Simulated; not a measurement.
## ZnS (F-43m): stress along the axis against strain, fitted and tested on a withheld row

The database entry behind the starting cell differs from later determinations by our own check (about 0.1 % short), so it need not match the best structure at ambient conditions.

System: ZnS (F-43m), 1 S and 1 Zn in the cell. From the study “ZnS (F-43m): modes against uniaxial strain along [110]”.

Method: DFT LDA, scalar-relativistic, plane waves, PAW; PAW set soft_1. Settings shared by all rows: cutoff 420 eV. The PAW files were made for PBE; the program adapts parts of them to the functional of the run, but their partial waves stay those of PBE, an approximation that was not tested in this session. Only the zone centre was solved, so an instability at another wavevector cannot show here.

Stress is positive in compression; energies are extrapolated to zero smearing, and E0 is that at rest; the edges not held and the atoms are relaxed in each cell.

The table, with one value held back:

```csv
strain (%),stress along the axis (GPa)
-4,4.331
-3,3.201
-2,2.103
-1,1.036
0,-0.006
1,-1.011
2,-1.991
3,?
4,-3.853
```

**Question.** Choose a law, fit it, and give the withheld stress along the axis (strain = 3 %).

**Law.** Hooke's law makes the stress proportional to the strain at first, and higher-order elasticity bends the line, so a cubic is fitted; stress is positive in compression. In symbols, σ = c0 + c1 x + c2 x² + c3 x³, x in %, with stress along the axis in GPa.

**Fit.** Least squares on 8 rows gives c0 = -0.0042397, c1 = -1.02344, c2 = 0.015184 and c3 = 3.0037e-5.

```csv
strain (%),computed,fit,computed − fit
-4,4.331,4.3305,0.0005
-3,3.201,3.2019,-0.0009
-2,2.103,2.1031,-0.0001
-1,1.036,1.0344,0.0016
0,-0.006,-0.0042,-0.0018
1,-1.011,-1.0125,0.0015
2,-1.991,-1.9901,-0.0009
4,-3.853,-3.8531,0.0001
```

The slope at zero strain gives a Young’s modulus of −100 c1 = 102 GPa along [110].

**Prediction.** At strain = 3 % the law predicts -2.9371 GPa. The computed value is -2.939 GPa, 0.0019 below the prediction (0.1 % of it). The row lies between fitted rows, so this is an interpolation. The miss is 1.7 times the rms residual of the fit, 0.0011.

Wall times in the study that this comes from, which may hold more runs than are used here (LDA, ZnS, 2 atoms, cutoff 420 eV), all on 4 threads of Arm Neoverse V1, shared host:

| run | k-mesh | runs | wall time |
| --- | --- | --- | --- |
| cell relaxation | 10×10×10 | 1 | 4.4 s |
| cell relaxation | 12×12×12 | 9 | 3.8 to 24 s each |
| DFPT phonons | 12×12×12 | 9 | 30 to 32 s each |

[Logs are printed without paths, hosts, clocks, repeated set-up lines and the standing remarks that a program may print on its own settings, such as how far it seeks lower states.]

[Hosts, paths, dates, database ids (printed as entryN), source tags and the programs' standing remarks are cut or masked in the printed files.]
